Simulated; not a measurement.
# Charge state +1 of Pt_Zn in ZnS (F-43m), part 2 of 2

One charge state (+1) of a substitutional impurity in ZnS (F-43m), run in a cell of 54 host atoms with 1 Zn taken out and 1 Pt put in.

Plane-wave PAW DFT, r2SCAN; relaxation and single points of a defect supercell at fixed charge in a uniform background.

So far: The structure; Relaxation, r2SCAN.

## 3. Single point

Level of this step: plane-wave PAW DFT, r2SCAN; single point of a charged defect supercell on the structure relaxed with r2SCAN; PAW set soft_1.

Defect states can disperse in a cell of this size, so the energy is taken again at a 2×2×2 shifted mesh, on the relaxed structure. This run also reports how far each state near the gap is spread, and the spin density at the nuclei.

The sampling is now a 2×2×2 shifted mesh.

Contents of qp1_M1.point/input.yaml:

```yaml
crystal:
  checkpoint: "../qp1_M1.relax.run"
  host: checkpoint
total_charge: 1
basis:
  ecutwfc: 500
  xc_grid: 2
hamiltonian:
  xc: r2scan
  pseudopotentials: { kind: paw, paw: { folder: soft_1 } }
kpoints:
  mp_grid: { grid: [2, 2, 2], shift: [0.5, 0.5, 0.5] }
magnetization:
  spin_polarized: true
  initial_magnetization: 1
  spin_locking: { lock_magnetization: hard }
scf:
  occupations: { method: fermi_dirac, width: 0.01 }
  max_iter: 60
output:
  forces: true
  eigenvalues: true
  charged_corrections:
    epsilon: 6.09
    static_epsilon: 9.21
    defect_position: [0.666667, 0.333333, 0.666667]
  eigenstates: { localisation: true }
  populations: true
  efg: {}
checkpoint:
  read: "../qp1_M1.relax.run"
  write: "../qp1_M1.point.run"
  compress: false
  write_wavefunctions: false
  write_every: 100000
```

Run with:

```bash
$ dft run input.yaml --threads 4 --pin off --max-ram 15073MiB --backend cpu --events-out ev --progress --plain --runs-dir out
```

Numbers of over 12 decimals in the logs are rounded to 6 here.

Output:

```text
[...]
crystal.checkpoint: the structure is that of <dir>, a `relax` run, at its step 10: its result, under r2scan at a charge of 1 e; 54 atoms read, 0 with a starting moment; crystal.structure_sha256 for this input is
Pt: output.efg is read without spin–orbit coupling, which moves field gradients at and beside such atoms by some per cent and up to a factor of two; PAW files take it under magnetization.noncollinear and magnetization.spin_orbit
[...]
Crystal: 54 atoms, lattice volume = 1057.178 Å³
Basis set: ecut = 500 eV, 26813 PW (Γ), exchange–correlation on 180×180×180 points (8 copies of the dense FFT grid, shifted against one another)
Bands: 300, of which v1, the nominal top of the filled ones, is band 246 counted from 1 (245 counted from 0)
Symmetry: 1 space group operations
[...]
k-points: 4 of 8 (time reversal used)
[...]
Stability of the state it starts from, as read at its close in the collinear treatment: not read, because the mixer in use, unlike msr1, does not test its closes by its own steps (another_mixer); its run was given moments
Starting moments: Σ|m| = 1 μB on 54 of 54 sites; this step starts from the density that it was given
[...]
SCF iter  15: F=-123518.821580 eV  HF=-123518.821580 eV  |F-HF|=2.39e-9  |Δ(HF+E_count)|=   1.18e-8  Δρ=4.78e-7 (↑4.38e-7 ↓4.78e-7)  dr2=4.56e-9  dr2_τ=9.36e-11  dr2_m=9.32e-10  M=1.000 μB ∫|m|=2.211 μB  ethr=1.76e-12  ⟨swp⟩=4.1  Hψ=6892  notcnv=0
SCF 1 converged in 15 iterations: F = -123518.821580 eV  dr2 = 4.56e-9
[...]
this state was not tested for a lower state beside it, because the mixer in use, unlike msr1, does not test its closes by its own steps (another_mixer; see scf.mixing.algorithm and scf.lower_state_search)
SCF converged after 15 iterations
Magnetization: 1.0000 μB (246.0000 up, 245.0000 down)
Absolute magnetization: 2.2520 μB (∫|ρ↑−ρ↓|, with the PAW one-centre terms)
[...]
Per-site moments (μB) at R_I (Å): [(4.727104472719893e-5, 0.960590), (-0.00323623, 0.962468), (2.4331702047779036e-5, 0.957118), [... 51 left out ...]
Free energy (F): -123518.821580 eV
[...]
Internal energy: -123518.821574 eV  (E = F + TS)
E sigma→0 (E₀):  -123518.821577 eV
Entropy (-TS):   -0.000006 eV (-0.000 meV/atom)
Fermi energy:    6.111128 (↑ 6.111080, ↓ 6.195949) eV
[...]
--- Forces (eV/Å), atoms counted from 1 ---
  atom   1  Zn     0.01703181     0.02339220     0.01470985
  atom   2  S     -0.01897659     0.02215761    -0.01404442
  [... 6 atoms left out ...]
  atom   9  Zn     0.02815548     0.04008083     0.05159961
  [... 1 atom left out ...]
  atom  11  Zn     0.04962475     0.02082456     0.03264948
  [... 10 atoms left out ...]
  atom  22  S      0.08937762     0.09020609    -0.02814631
  [... 1 atom left out ...]
  atom  24  S     -0.05021924    -0.05200608    -0.26925711
  atom  25  Zn     0.04813270     0.04456641     0.01423682
  [... 2 atoms left out ...]
  atom  28  S     -0.07946407    -0.05407408     0.02228984
  [... 8 atoms left out ...]
  atom  37  Zn     0.04508629     0.04778392     0.01401420
  [... 2 atoms left out ...]
  atom  40  S     -0.05510005    -0.07836643     0.02333818
  [... 6 atoms left out ...]
  atom  47  Pt    -0.04826576    -0.04953267     0.10340859
  [... 3 atoms left out ...]
  atom  51  Zn     0.04104836     0.02748831     0.05133460
  [... 3 atoms left out ...]
  max |Σ_I F_I| component: 6.01e-4 eV/Å
--- PAW observables at the nuclei: V_zz in 10²¹ V/m², potentials from the cell's mean, atoms counted from 1 ---
  [... 16 lines on atoms farther from the defect left out ...]
  atom   9  Zn V_zz =    +1.909996   η = 0.7243   by run symmetry: allowed
            electrostatic potential = -3942.540218 V   contact ρ = 169878.431126 e/Å³   contact ρ_s (e/Å³): all electrons -0.265557, valence -0.255831
  [... 2 lines on atoms farther from the defect left out ...]
  atom  11  Zn V_zz =    +1.365838   η = 0.5434   by run symmetry: allowed
[...]
atom  22  S  V_zz =    +5.342196   η = 0.2661   by run symmetry: allowed
[...]
atom  24  S  V_zz =    +8.105266   η = 0.0808   by run symmetry: allowed
[...]
atom  25  Zn V_zz =    +2.075186   η = 0.5947   by run symmetry: allowed
[...]
atom  28  S  V_zz =    +8.502667   η = 0.0503   by run symmetry: allowed
[...]
atom  37  Zn V_zz =    +2.078591   η = 0.5951   by run symmetry: allowed
[...]
atom  40  S  V_zz =    +8.516994   η = 0.0498   by run symmetry: allowed
[...]
atom  47  Pt V_zz =   -13.214323   η = 0.1699   by run symmetry: allowed
[...]
atom  51  Zn V_zz =    +1.908918   η = 0.7265   by run symmetry: allowed
[...]
--- Charged-cell corrections in eV (Makov–Payne, q = +1.000 e, ε = 6.090 of the electrons, 9.210 with the ions) ---
[...]
E_corr1          = +0.335193  (monopole, q²α_M/2εL)
  F Makov-Payne    = n/a  (the rows are of the electrons' constant alone; dft place-levels tells what screens the charge)
[...]
--- Band table (eV; the first three rows and the last of 8) ---
[...]
[... further k-points left out ...]
--- Löwdin populations: 54 sites ---
  site symbol       q [e]    m [muB]
     0     Zn     10.6703     0.0000
     1      S      7.1071    -0.0049
  [... 6 atoms left out ...]
     8     Zn     10.6741    -0.0030
  [... 1 atom left out ...]
    10     Zn     10.6719     0.0013
  [... 10 atoms left out ...]
    21      S      6.8556     0.1743
  [... 1 atom left out ...]
    23      S      6.8182    -0.1990
    24     Zn     10.6747     0.0025
  [... 2 atoms left out ...]
    27      S      6.8250     0.2550
  [... 8 atoms left out ...]
    36     Zn     10.6747     0.0025
  [... 2 atoms left out ...]
    39      S      6.8246     0.2546
  [... 6 atoms left out ...]
    46     Pt     17.3789     0.4286
  [... 3 atoms left out ...]
    50     Zn     10.6740    -0.0030
  [... 3 atoms left out ...]
  spilling = 0.010410 (of n_electrons = 491.000000)
```

The job ended after 9.2 min (4 threads of Arm Neoverse V1, shared host; peak memory 8.2 GiB; 35 min of CPU time).

Under r2SCAN at a 2×2×2 shifted mesh the largest force component on this structure is 0.27 eV/Å, so it isn't at rest in these settings.

From eigenstates.tsv, first k-point; energies on the run's zero. The participation number counts the atoms that a state is spread over, of 54; bands count from 0.

| spin | band | energy (eV) | occupation | participation | largest share on | share |
| --- | --- | --- | --- | --- | --- | --- |
| down | 239 | 5.176 | 1.00 | 33.8 | S14 | 0.06 |
| down | 240 | 5.291 | 1.00 | 31.7 | Pt47 | 0.07 |
| down | 241 | 5.305 | 1.00 | 31.2 | S22 | 0.07 |
| down | 242 | 5.555 | 1.00 | 31.3 | Pt47 | 0.06 |
| down | 243 | 5.610 | 1.00 | 33.6 | S18 | 0.05 |
| down | 244 | 5.973 | 1.00 | 8.8 | Pt47 | 0.27 |
| down | 245 | 6.587 | 0.00 | 5.1 | Pt47 | 0.39 |
| down | 246 | 6.721 | 0.00 | 4.7 | Pt47 | 0.40 |
| down | 247 | 8.927 | 0.00 | 53.1 | Zn25 | 0.02 |
| down | 248 | 9.686 | 0.00 | 51.4 | Zn43 | 0.03 |
| down | 249 | 9.818 | 0.00 | 51.3 | Zn13 | 0.03 |
| up | 240 | 5.269 | 1.00 | 35.2 | S44 | 0.05 |
| up | 241 | 5.274 | 1.00 | 31.9 | Pt47 | 0.07 |
| up | 242 | 5.529 | 1.00 | 30.2 | Pt47 | 0.07 |
| up | 243 | 5.585 | 1.00 | 33.2 | S18 | 0.05 |
| up | 244 | 5.807 | 1.00 | 7.0 | Pt47 | 0.31 |
| up | 245 | 6.020 | 1.00 | 10.5 | Pt47 | 0.23 |
| up | 246 | 6.484 | 0.00 | 5.6 | Pt47 | 0.35 |
| up | 247 | 8.907 | 0.00 | 52.9 | Pt47 | 0.02 |
| up | 248 | 9.674 | 0.00 | 51.5 | Zn43 | 0.03 |
| up | 249 | 9.805 | 0.00 | 51.4 | Zn29 | 0.03 |
| up | 250 | 10.018 | 0.00 | 45.2 | Zn21 | 0.06 |

Under r2SCAN at the first k-point of a 2×2×2 shifted mesh, the highest filled state is spin up, spread over 11 of 54 atoms, and the lowest empty one, 0.46 eV above it, is spin up, spread over 6 of 54 atoms.

Valence electrons by atom (Löwdin), nearest atoms first, with the excess over far atoms of the same element, which can also hold differences between inequivalent host sites (the log counts sites from 0):

| atom | distance from the centre (Å) | electrons | excess |
| --- | --- | --- | --- |
| Pt47 | 0.10 | 17.379 | - |
| S40 | 2.31 | 6.825 | -0.292 |
| S28 | 2.32 | 6.825 | -0.291 |
| S24 | 2.35 | 6.818 | -0.298 |
| S22 | 2.43 | 6.856 | -0.261 |
| Zn37 | 3.81 | 10.675 | 0.004 |
| Zn25 | 3.81 | 10.675 | 0.004 |
| Zn9 | 3.81 | 10.674 | 0.003 |

The largest moments in the atoms' spheres: Pt47 0.37, S28 0.13, S40 0.13, S22 0.09, S24 -0.09, S4 0.02 μB.

From the caveats of place-levels on the r2SCAN run of this state at a 2×2×2 shifted mesh, each cut to its opening words:

- charge +1 (1 μB): its alignment with the host at atomic sites is doubtful: the mean over the far sites moves by -0.1005 eV from their farther parts to their nearer, more than [...]
- charge +1 (1 μB): its displacements don't fall off away from the defect: farther atoms stand 0.012 Å off the host's places
- charge +1 (1 μB): flagged: stability check not made

## 4. Outcome

```yaml
charge: +1
total_moment: 1.00 μB, locked in the input
energy_gained_in_the_first_finished_relaxation_of_this_state_as_set_up: 0.76 eV, from the randomly displaced start
largest_displacement_from_the_ideal_sites: 0.11 Å
neighbours_of_pt47: S 2.34, S 2.34, S 2.37, S 2.37, Zn 3.76, Zn 3.76, Zn 3.76, Zn 3.76 Å
correction_by_place_levels_image_charge_and_alignment_r2scan: 0.35 eV
move_of_pt47_off_its_site: 0.10 Å
highest_filled_state_at_the_first_k_point: spin up, spread over 11 of 54 atoms
lowest_empty_state_at_the_first_k_point: 0.46 eV above it, spin up, spread over 6 of 54 atoms
largest_moment_in_an_atom_s_sphere: 0.37 μB on Pt47
```

What this shows: At charge +1 the cell relaxes by 0.76 eV from its start (a figure that depends in part on that start) in its first finished relaxation; after the last one (r2SCAN) atoms stand up to 0.11 Å from the ideal sites; at the first k-point the highest filled state is spread over 11 of 54 atoms and the lowest empty one lies 0.46 eV above it. place-levels (r2SCAN) holds charge +1 at 1 μB, and puts (+1/0) at 0.36 eV above the valence top, with a gap of 2.70 eV. The energy fell by 0.759 eV from the randomly displaced start; against the sites as typed, Zn43 ends farthest off, by 0.11 Å, once the mean shift is taken out. Against a neutral run at the same places, place-levels reads the difference in charge as narrow (0.98 Å where it is widest against the cell, wide from 1.62 Å); the carrier so read can be that of either run. What this leaves open: r2SCAN makes the gap too small and tends to spread out bound carriers; spin–orbit coupling, which can matter with heavy atoms, is left out; force components of up to 0.27 eV/Å remain in a run at the final settings.

[Logs are printed without paths, hosts, clocks, repeated set-up lines and the standing remarks that a program may print on its own settings, such as how far it seeks lower states.]

[Hosts, paths, dates, database ids (printed as entryN), source tags and the programs' standing remarks are cut or masked in the printed files.]

[A defect's name tells the site on which it was built; relaxed atoms can leave that site.]

[For some hosts the program warned that the k-mesh of the response run may be too coarse for force constants and the static dielectric constant; such warnings are not shown here.]
